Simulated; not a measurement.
## k-point convergence of GW for SnPHO3 (Cc)

Wanted: mesh convergence of the gap correction in SnPHO3 (Cc).

Method: G0W0 on PBE, plane waves, PAW; PAW set soft_1.

## Step 1: The starting structure

It takes space group Cc (No. 9, monoclinic). Conventional cell: a = 7.076 Å, b = 12.347 Å, c = 4.682 Å, α = 90.00°, β = 120.93°, γ = 90.00°. Sn has 3 O at 2.17 to 2.24 Å nearest. H has 1 P at 1.41 Å nearest. Nearest to P lie 1 H at 1.41 Å and 3 O at 1.54 to 1.55 Å. Nearest to O lie 1 P at 1.54 Å and 1 Sn at 2.24 Å. Nearest to O lie 1 P at 1.54 Å and 1 Sn at 2.17 Å. O has 1 P at 1.55 Å and 1 Sn at 2.19 Å nearest. Farther neighbours and most contacts between anions are not listed.

Geometry: measured cell, ions relaxed with PBE. The runs that relaxed it are not among those shown.

## Step 2: The 2×2×2 mesh

Now the one-shot GW correction: screening in the RPA, then the self-energy of the levels asked for. This step takes PAW set soft_1 files.

input.yaml reads:

```yaml
crystal:
  lattice:
    - [3.53785, -6.1734, 0.0]
    - [3.53785, 6.1734, 0.0]
    - [-2.4064519505, 0.0, 4.0161146174]
  atoms:
    - { symbol: Sn, position: [0.0346348397, 0.7576168482, 0.9413116492] }
    - { symbol: Sn, position: [0.7576168482, 0.0346348397, 0.4413116492] }
    - { symbol: H, position: [0.4125363365, 0.3019608886, 0.896928282] }
    - { symbol: H, position: [0.3019608886, 0.4125363365, 0.396928282] }
    - { symbol: P, position: [0.6386177545, 0.3656956079, 0.108934328] }
    - { symbol: P, position: [0.3656956079, 0.6386177545, 0.608934328] }
    - { symbol: O, position: [0.762687513, 0.6070401173, 0.4190579079] }
    - { symbol: O, position: [0.6070401173, 0.762687513, 0.9190579079] }
    - { symbol: O, position: [0.5656347291, 0.1431609431, 0.173991049] }
    - { symbol: O, position: [0.1431609431, 0.5656347291, 0.673991049] }
    - { symbol: O, position: [0.7922713772, 0.3988630448, 0.916646784] }
    - { symbol: O, position: [0.3988630448, 0.7922713772, 0.416646784] }
kpoints:
  mp_grid: { grid: [2, 2, 2] }
hamiltonian:
  xc: pbe
  pseudopotentials: { kind: paw, paw: { folder: soft_1 } }
scf:
  occupations: { method: fixed }
gw:
  n_empty_bands: 398
  ecut_chi: 100
  qp_bands: [v4, c4]
  qp_kpoints: band_edges
  screening: { model: contour_deformation }
```

The run is started by

```bash
$ dft run input.yaml --threads 2 --pin off --max-ram 92160MiB --backend cuda --events-out ev --progress --plain --runs-dir out --devices 1 --max-vram 13GiB
```

Numbers of over 12 decimals in the logs are rounded to 6 here.

What it wrote:

```text
GPUs: using 1 of 1 available (devices: 1).
Engine: dft, x86_64-unknown-linux-gnu
Pseudopotentials: kind: paw
Pseudopotential: Sn, paw, valence charge 14, recommended cutoff 420 eV (normal), soft_1/Sn.paw
Pseudopotential: H, paw, valence charge 1, recommended cutoff 420 eV (normal), soft_1/H.paw
Pseudopotential: P, paw, valence charge 5, recommended cutoff 420 eV (normal), soft_1/P.paw
Pseudopotential: O, paw, valence charge 6, recommended cutoff 420 eV (normal), soft_1/O.paw
Functional definition: PBE
  parameter kappa = 0.804
  parameter beta = 0.066725
  exchange = pbe_x(kappa = kappa, mu = beta*pi^2/3)
  correlation = pbe_c(beta = beta)
device memory: the entry about to start is reckoned to put 2.1 GiB on a device that reports 45.6 GiB free (of which the cap on the GPU budget leaves the run 13.0 GiB)
GPU FFT provider: cuFFT
GPU libraries: cuBLAS 13.8.2, cuFFT 12.4.0, cuSOLVER 12.3.4
Crystal: 12 atoms, lattice volume = 175.428 Å³
Basis set: ecut = 420 eV, 3423 PW (Γ)
Bands: 50, of which v1, the nominal top of the filled ones, is band 38 counted from 1 (37 counted from 0)
Symmetry: 2 space group operations
Space group: Cc (ITA 9), of the structure as read, at distance tolerance 5.6e-5 Å
k-points: 6 of 8
Non-local potential: Sn, projectors of the file, l = 0: 2, l = 1: 2, l = 2: 2, l = 3: 1
Non-local potential: H, projectors of the file, l = 0: 2, l = 1: 1
Non-local potential: P, projectors of the file, l = 0: 2, l = 1: 2, l = 2: 1
Non-local potential: O, projectors of the file, l = 0: 2, l = 1: 2, l = 2: 1
PAW form: soft (Blöchl's): semilocal exchange-correlation on the pseudo side does not see the compensation charge
PAW one-centre angular grid: Sn, 590 points (default); XC on 64 Gauss nodes
PAW one-centre angular grid: H, 110 points (default); XC on 64 Gauss nodes
PAW one-centre angular grid: P, 110 points (default); XC on 64 Gauss nodes
PAW one-centre angular grid: O, 110 points (default); XC on 64 Gauss nodes
Initial density: superposition of atomic densities (chi_scale 0.1, normalization cell, long waves kept (reshape's long-wave potential 0.29 eV rms))
Initial wavefunctions: pseudopotential atomic-orbital guess
GPU buffer pool allocated for 73728 grid points (all kernels)
GPU transforms: local potential and band sums: pruned to the plane-wave sphere, on 48×48×32
Functional: x = pbe(κ = 0.804, μ = 0.219515), c = pbe(β = 0.066725)
SCF iter   1: F=—  HF=-17002.347018 eV  |F-HF|=—  |Δ(HF+E_count)|=         —  Δρ=7.79e-2  dr2=9.51e0  ethr=3.10e-3  ⟨swp⟩=5.0  Hψ=1183  notcnv=0  defer=51
preconditioner: auto → Resta (q_TF=auto, 2.373 Å⁻¹)  ε∞=2.9  [insulator: Δε(μ)=3.884 eV  Ē_g=17.937 eV  n_scr=42 (ndim 8)  ℏωp=24.4 eV  f_vac=0.044  ε∞_Penn≈2.9]
SCF iter   2: F=—  HF=-16999.950136 eV  |F-HF|=—  |Δ(HF+E_count)|=    2.40e0  Δρ=3.60e-2  dr2=1.68e0  ethr=3.10e-3  ⟨swp⟩=3.0  Hψ=633  notcnv=0  defer=55
SCF iter   3: F=—  HF=-16999.610592 eV  |F-HF|=—  |Δ(HF+E_count)|=   3.40e-1  Δρ=1.45e-2  dr2=3.39e-1  ethr=2.21e-3  ⟨swp⟩=3.8  Hψ=518  notcnv=0  defer=60
SCF iter   4: F=—  HF=-16999.555950 eV  |F-HF|=—  |Δ(HF+E_count)|=   5.46e-2  Δρ=3.53e-3  dr2=1.79e-2  ethr=4.46e-4  ⟨swp⟩=2.3  Hψ=507  notcnv=0  defer=60
SCF iter   5: F=—  HF=-16999.562885 eV  |F-HF|=—  |Δ(HF+E_count)|=   6.93e-3  Δρ=1.07e-3  dr2=1.92e-3  ethr=2.35e-5  ⟨swp⟩=3.0  Hψ=431  notcnv=0  defer=60
SCF iter   6: F=—  HF=-16999.564585 eV  |F-HF|=—  |Δ(HF+E_count)|=   1.70e-3  Δρ=9.17e-4  dr2=1.28e-3  ethr=2.53e-6  ⟨swp⟩=3.0  Hψ=490  notcnv=0  defer=60
SCF iter   7: F=—  HF=-16999.564594 eV  |F-HF|=—  |Δ(HF+E_count)|=   9.20e-6  Δρ=1.68e-4  dr2=4.38e-5  ethr=1.68e-6  ⟨swp⟩=2.2  Hψ=410  notcnv=0  defer=60
SCF iter   8: F=—  HF=-16999.564671 eV  |F-HF|=—  |Δ(HF+E_count)|=   7.70e-5  Δρ=3.72e-5  dr2=2.70e-6  ethr=5.76e-8  ⟨swp⟩=2.7  Hψ=454  notcnv=0  defer=55
[...]
device memory: the entry about to start is reckoned to put 3.3 GiB on a device that reports 43.7 GiB free (of which the cap on the GPU budget leaves the run 13.0 GiB)
NSCF: frozen V_eff on 6 k-points
G₀W₀ screening: q 1/6
[... further progress lines ...]
device memory: the entry about to start is reckoned to put 0.9 GiB on a device that reports 44.0 GiB free (of which the cap on the GPU budget leaves the run 13.0 GiB)
NSCF: frozen V_eff on 1 k-points
device memory: the entry about to start is reckoned to put 0.9 GiB on a device that reports 43.7 GiB free (of which the cap on the GPU budget leaves the run 13.0 GiB)
NSCF: frozen V_eff on 1 k-points
device memory: the entry about to start is reckoned to put 0.9 GiB on a device that reports 43.8 GiB free (of which the cap on the GPU budget leaves the run 13.0 GiB)
NSCF: frozen V_eff on 1 k-points
device memory: the entry about to start is reckoned to put 0.8 GiB on a device that reports 43.8 GiB free (of which the cap on the GPU budget leaves the run 13.0 GiB)
NSCF: frozen V_eff on 1 k-points
SCF converged after 11 iterations
Free energy (F): -16999.564678 eV
Harris-Foulkes:  -16999.564678 eV  (|F-HF|=3.98e-9)
Internal energy: -16999.564678 eV  (E = F + TS)
E sigma→0 (E₀):  -16999.564678 eV
Fermi energy:    4.551416 eV
--- Per-component energies (eV) ---
  E_band       = -466.059998
  E_kinetic    = 1532.908884
  E_local      = -6093.896432  (includes V_loc(G=0)·N_el)
  E_nonlocal   = 665.678630
  E_hartree    = 2604.439002
  E_xc         = -848.730663
  E_vxc        = -857.811860  (∫ρ·V_xc dr)
  E_paw        = -10831.574009  (= ΣΔE_a)
  E_vpaw       = -921.822988  (= ΣTr[D̂ρ^β])
  E_aug_tail   = 0.003085  (compensation charges beyond the density's cutoff)
  E_ewald      = -4028.393175
  E_smearing   = -0.000000  (= −TS)
  E_closure    = -0.000000  (closes the sum)
  Σ components = -16999.564678   (vs F -16999.564678, Δ=0.00e0)
--- Band table (eV; the first three rows and the last of 6) ---
  k-point 0: bands = [... 34 lower, 2.7991, 2.8939, 3.7151, 4.5514, 8.3249, 9.5657, 9.6379, 9.8448, ... 8 higher]
  k-point 1: bands = [... 34 lower, 3.1625, 3.1625, 3.7261, 3.7261, 8.1472, 8.1472, 10.0586, 10.0586, ... 8 higher]
  k-point 2: bands = [... 34 lower, 2.7522, 2.9131, 3.6609, 4.2986, 8.8695, 9.1175, 9.5121, 10.1033, ... 8 higher]
  k-point 5: bands = [... 34 lower, 3.1704, 3.1704, 3.7720, 3.7720, 8.2019, 8.2019, 9.5551, 9.5551, ... 8 higher]
--- G₀W₀: contour deformation, 6 samples at zero and on the imaginary axis and 1 off it, 8 q-points, 398 empty bands' worth ---
  eigenvalues of the whole cell's RPA ε∞ on this k-mesh (on a slab, of 1 + 4πα/V) = 3.2806, 3.4172, 3.4555; static W/v taken at q = 0 is 0.295726
  gw.qp_kpoints: band_edges: 6 of 6 stored k-points solved, in 1 pass; an edge of the gap read off the rows below is read off those points alone
    ik  band        ε_KS         Σx   Σc(E_QP)       V_xc       Z   E_QP_lin       E_QP  E_QP is
     0    35      2.7991   -24.5162     4.3056   -19.1773  0.7600     1.7483     1.7660  root
     0    36      2.8939   -25.5286     4.7565   -19.7846  0.7509     1.8894     1.9066  root
     0    37      3.7151   -21.9332     3.0438   -17.8616  0.7778     2.6726     2.6874  root
     0    38      4.5514   -20.5604     2.0872   -17.5612  0.7897     3.6300     3.6394  root
     0    39      8.3249    -7.6587    -3.5503   -11.9592  0.8203     9.0813     9.0751  root
     0    40      9.5657    -9.3874    -3.6486   -13.9845  0.8052    10.5258    10.5142  root
     0    41      9.6379    -6.9568    -3.9023   -11.6804  0.8128    10.4683    10.4592  root
     0    42      9.8448    -8.6297    -3.7706   -13.3343  0.8047    10.7910    10.7789  root
     1    35      3.1625   -25.0386     4.3607   -19.7144  0.7567     2.1835     2.1990  root
     1    36      3.1625   -25.0386     4.3607   -19.7144  0.7567     2.1835     2.1990  root
     1    37      3.7261   -21.1718     2.7219   -17.4476  0.7806     2.7102     2.7238  root
     1    38      3.7261   -21.1718     2.7219   -17.4476  0.7806     2.7102     2.7238  root
     1    39      8.1472    -7.6371    -3.3752   -11.6934  0.8178     8.8333     8.8283  root
     1    40      8.1472    -7.6371    -3.3752   -11.6934  0.8178     8.8333     8.8283  root
[...]
5    38      3.7720   -20.9546     2.5653   -17.3894  0.7823     2.7589     2.7722  root
     5    39      8.2019    -7.5032    -3.3752   -11.5541  0.8188     8.8826     8.8776  root
     5    40      8.2019    -7.5032    -3.3752   -11.5541  0.8188     8.8826     8.8776  root
     5    41      9.5551    -8.3266    -3.7427   -12.9721  0.8103    10.4686    10.4579  root
     5    42      9.5551    -8.3266    -3.7427   -12.9721  0.8103    10.4686    10.4579  root
```

Wall time 14 s (1 × NVIDIA H100 80GB HBM3 (shared by 6 runs) with 2 threads of AMD EPYC 7R13 (Zen 3), shared host); peak memory 1.4 GiB; 19 s of CPU time.

Reading the cycles: dr2 is the Hartree energy of the density residual (eV), the measure of convergence; HF is the Harris–Foulkes estimate of the energy, which meets the free energy F at convergence.

Numbers from this step:

| Item | Value |
| --- | --- |
| bands summed | 436 |
| RPA ε∞ on this mesh (eigenvalues) | 3.281, 3.417, 3.455 |
| plane waves in the screening matrix | 389 |
| q-points in the mesh | 8 |
| G0W0 gap on the mesh | 5.189 eV |
| k of the valence top | 0, 0, 0 |
| k of the conduction bottom | 0, 0, -0.5 |
| starting gap on the mesh | 3.596 eV |
| Z at the valence top | 0.7897 |
| Z at the conduction bottom | 0.8178 |
| least direct G0W0 gap on the computed points | 5.436 eV |

The gap on the mesh goes from 3.60 eV to 5.19 eV, a correction of +1.59 eV. Between the two edge states, bare exchange in place of the xc potential would open the gap by 7.06 eV, and correlation takes back 5.46 eV.

## Step 3: The 2×2×4 mesh

Only the mesh changes. It samples the long-range screening, which converges on its own terms.

input.yaml: that of step 2 with these lines changed.

```diff
@@ -19,3 +19,3 @@
 kpoints:
-  mp_grid: { grid: [2, 2, 2] }
+  mp_grid: { grid: [2, 2, 4] }
 hamiltonian:
```

What it wrote:

```text
GPUs: using 1 of 1 available (devices: 1).
[...]
GPU FFT provider: cuFFT
GPU libraries: cuBLAS 13.8.2, cuFFT 12.4.0, cuSOLVER 12.3.4
Crystal: 12 atoms, lattice volume = 175.428 Å³
Basis set: ecut = 420 eV, 3423 PW (Γ)
Bands: 50, of which v1, the nominal top of the filled ones, is band 38 counted from 1 (37 counted from 0)
[... 1 set-up line as in the run before ...]
[...]
k-points: 9 of 16 (time reversal used)
[...]
GPU buffer pool allocated for 73728 grid points (all kernels)
[...]
SCF iter   1: F=—  HF=-17002.346185 eV  |F-HF|=—  |Δ(HF+E_count)|=         —  Δρ=7.79e-2  dr2=9.51e0  ethr=3.10e-3  ⟨swp⟩=5.0  Hψ=1792  notcnv=0  defer=78
[...]
SCF iter  11: F=-16999.564067 eV  HF=-16999.564067 eV  |F-HF|=4.89e-9  |Δ(HF+E_count)|=   1.71e-8  Δρ=1.84e-6  dr2=6.44e-9  ethr=1.32e-10  ⟨swp⟩=1.8  Hψ=1068  notcnv=0
SCF 1 converged in 11 iterations: F = -16999.564067 eV  dr2 = 6.44e-9
[...]
0    35      2.7989   -24.4958     4.2890   -19.1733  0.7608     1.7480     1.7655  root
     0    36      2.8935   -25.5053     4.7358   -19.7891  0.7517     1.8965     1.9132  root
     0    37      3.7145   -21.8878     3.0041   -17.8594  0.7789     2.6759     2.6903  root
     0    38      4.5514   -20.5090     2.0400   -17.5610  0.7909     3.6344     3.6435  root
     0    39      8.3251    -7.6778    -3.5273   -11.9599  0.8213     9.0861     9.0799  root
     0    40      9.5656    -9.4009    -3.6303   -13.9841  0.8060    10.5301    10.5185  root
     0    41      9.6377    -7.0314    -3.8335   -11.6809  0.8143    10.4625    10.4537  root
     0    42      9.8452    -8.6485    -3.7476   -13.3347  0.8058    10.7958    10.7838  root
[...]
8    39      8.2024    -7.5587    -3.3192   -11.5546  0.8205     8.8839     8.8790  root
     8    40      8.2024    -7.5587    -3.3192   -11.5546  0.8205     8.8839     8.8790  root
     8    41      9.5552    -8.3409    -3.7219   -12.9724  0.8114    10.4754    10.4648  root
     8    42      9.5552    -8.3409    -3.7219   -12.9724  0.8114    10.4754    10.4648  root
[key lines of the parts left out:]
SCF converged after 11 iterations
Free energy (F): -16999.564067 eV
Fermi energy:    4.551416 eV
```

Wall time 16 s (1 × NVIDIA H100 80GB HBM3 (shared by 6 runs) with 2 threads); peak memory 1.5 GiB.

This step gave:

```yaml
bands_summed: 436
rpa_eps_infinity_on_this_mesh_eigenvalues: 3.287, 3.409, 3.459
plane_waves_in_the_screening_matrix: 389
q_points_in_the_mesh: 16
g0w0_gap_on_the_mesh: 5.188 eV
k_of_the_valence_top: 0, 0, 0
k_of_the_conduction_bottom: 0, 0, -0.5
starting_gap_on_the_mesh: 3.596 eV
z_at_the_valence_top: 0.7909
z_at_the_conduction_bottom: 0.8193
least_direct_g0w0_gap_on_the_computed_points: 5.436 eV
```

Against the run with 2×2×2 mesh, 398 empty bands, screening to 100 eV, PAW set soft_1 files, the gap moves by −0.001 eV.

## Step 4: The 4×4×4 mesh

input.yaml: that of step 3 with these lines changed.

```diff
@@ -19,3 +19,3 @@
 kpoints:
-  mp_grid: { grid: [2, 2, 4] }
+  mp_grid: { grid: [4, 4, 4] }
 hamiltonian:
```

What it wrote:

```text
GPUs: using 1 of 1 available (devices: 1).
[...]
GPU FFT provider: cuFFT
GPU libraries: cuBLAS 13.8.2, cuFFT 12.4.0, cuSOLVER 12.3.4
Crystal: 12 atoms, lattice volume = 175.428 Å³
Basis set: ecut = 420 eV, 3423 PW (Γ)
Bands: 50, of which v1, the nominal top of the filled ones, is band 38 counted from 1 (37 counted from 0)
[... 1 set-up line as in the run before ...]
[...]
k-points: 24 of 64 (time reversal used)
[...]
0    42      9.8447    -8.6696    -3.7244   -13.3346  0.8066    10.7972    10.7853  root
[...]
23    39      8.2019    -7.5886    -3.2859   -11.5547  0.8220     8.8868     8.8821  root
    23    40      8.2019    -7.5886    -3.2859   -11.5547  0.8220     8.8868     8.8821  root
    23    41      9.5548    -8.3679    -3.6930   -12.9726  0.8125    10.4770    10.4665  root
    23    42      9.5548    -8.3679    -3.6930   -12.9726  0.8125    10.4770    10.4665  root
[key lines of the parts left out:]
SCF converged after 11 iterations
Free energy (F): -16999.569346 eV
Fermi energy:    4.550727 eV
```

It took 3.4 min on 1 × NVIDIA H100 80GB HBM3 (shared by 6 runs) with 2 threads; peak memory 2.4 GiB; 5.5 min of CPU time.

Numbers from this step:

- bands summed: 436
- RPA ε∞ on this mesh (eigenvalues): 3.272, 3.376, 3.436
- plane waves in the screening matrix: 389
- G0W0 gap on the mesh: 5.182 eV
- k of the valence top: 0, 0, 0
- k of the conduction bottom: 0, 0, -0.5
- starting gap on the mesh: 3.596 eV
- least direct G0W0 gap on the computed points: 5.425 eV

Against the run with 2×2×4 mesh, 398 empty bands, screening to 100 eV, PAW set soft_1 files, the gap moves by −0.006 eV.

## Step 5: The 4×4×6 mesh

input.yaml: that of step 4 with these lines changed.

```diff
@@ -19,3 +19,3 @@
 kpoints:
-  mp_grid: { grid: [4, 4, 4] }
+  mp_grid: { grid: [4, 4, 6] }
 hamiltonian:
```

What it wrote:

```text
GPUs: using 1 of 1 available (devices: 1).
[...]
GPU FFT provider: cuFFT
GPU libraries: cuBLAS 13.8.2, cuFFT 12.4.0, cuSOLVER 12.3.4
Crystal: 12 atoms, lattice volume = 175.428 Å³
Basis set: ecut = 420 eV, 3423 PW (Γ)
Bands: 50, of which v1, the nominal top of the filled ones, is band 38 counted from 1 (37 counted from 0)
[... 1 set-up line as in the run before ...]
[...]
k-points: 34 of 96 (time reversal used)
[...]
0    42      9.8447    -8.6707    -3.7226   -13.3346  0.8067    10.7978    10.7860  root
[...]
33    39      8.2019    -7.5944    -3.2801   -11.5547  0.8222     8.8868     8.8821  root
    33    40      8.2019    -7.5944    -3.2801   -11.5547  0.8222     8.8868     8.8821  root
    33    41      9.5548    -8.3689    -3.6911   -12.9726  0.8126    10.4778    10.4673  root
    33    42      9.5548    -8.3689    -3.6911   -12.9726  0.8126    10.4778    10.4673  root
[key lines of the parts left out:]
SCF converged after 11 iterations
Free energy (F): -16999.569376 eV
Fermi energy:    4.550730 eV
```

It took 2.5 min on 1 × NVIDIA H100 80GB HBM3 (shared by 6 runs) with 2 threads; peak memory 2.9 GiB.

Numbers from this step:

```yaml
bands_summed: 436
rpa_eps_infinity_on_this_mesh_eigenvalues: 3.272, 3.376, 3.436
plane_waves_in_the_screening_matrix: 389
g0w0_gap_on_the_mesh: 5.182 eV
k_of_the_valence_top: 0, 0, 0
k_of_the_conduction_bottom: 0, 0, -0.5
starting_gap_on_the_mesh: 3.596 eV
least_direct_g0w0_gap_on_the_computed_points: 5.426 eV
```

Against the run with 4×4×4 mesh, 398 empty bands, screening to 100 eV, PAW set soft_1 files, the gap moves by +0.000 eV.

## Step 6: The meshes together

Times are wall times on 1 × NVIDIA H100 80GB HBM3 (shared by 6 runs) with 2 threads of AMD EPYC 7R13 (Zen 3), shared host, good to a factor of about two.

```csv
mesh,points,irreducible,start (eV),G0W0 (eV),shift (eV),RPA ε∞ (mean),time
2×2×2,8,6,3.596,5.189,+1.593,3.38,14 s
2×2×4,16,9,3.596,5.188,+1.591,3.39,16 s
4×4×4,64,24,3.596,5.182,+1.585,3.36,3.4 min
4×4×6,96,34,3.596,5.182,+1.585,3.36,2.5 min
```

## Step 7: What came out

```json
{"2×2×2": "5.189 eV (shift +1.593)", "2×2×4": "5.188 eV (shift +1.591)", "4×4×4": "5.182 eV (shift +1.585)", "4×4×6": "5.182 eV (shift +1.585)", "settings": "PBE start, 398 empty bands, 100 eV"}
```

What this shows: The shift is +1.59 eV on 2×2×2 and +1.59 eV on 4×4×6; the last step moves it by +0.000 eV. The RPA ε∞ (mean) ranges from 3.36 to 3.39 and ends at 3.36. From 8 to 96 points the time grows 11-fold. Bands and cutoff are modest here, so the values stand off the basis limit. The many-body steps are scalar-relativistic: spin-orbit coupling is not in them.

[Paths, hosts, dates, memory and timing lines, banners, echoed tables and standing remarks are left out of the program output.]

[Logs are printed without paths, hosts, clocks, repeated set-up lines and the standing remarks that a program may print on its own settings, such as how far it seeks lower states.]

[Runs of the session that timed out or met a known fault of the program may be left out.]

[Cells called generated may have been cut or substituted from an entry of the Crystallography Open Database or the Materials Project.]

[Hosts, paths, dates, database ids (printed as entryN), source tags and the programs' standing remarks are cut or masked in the printed files.]
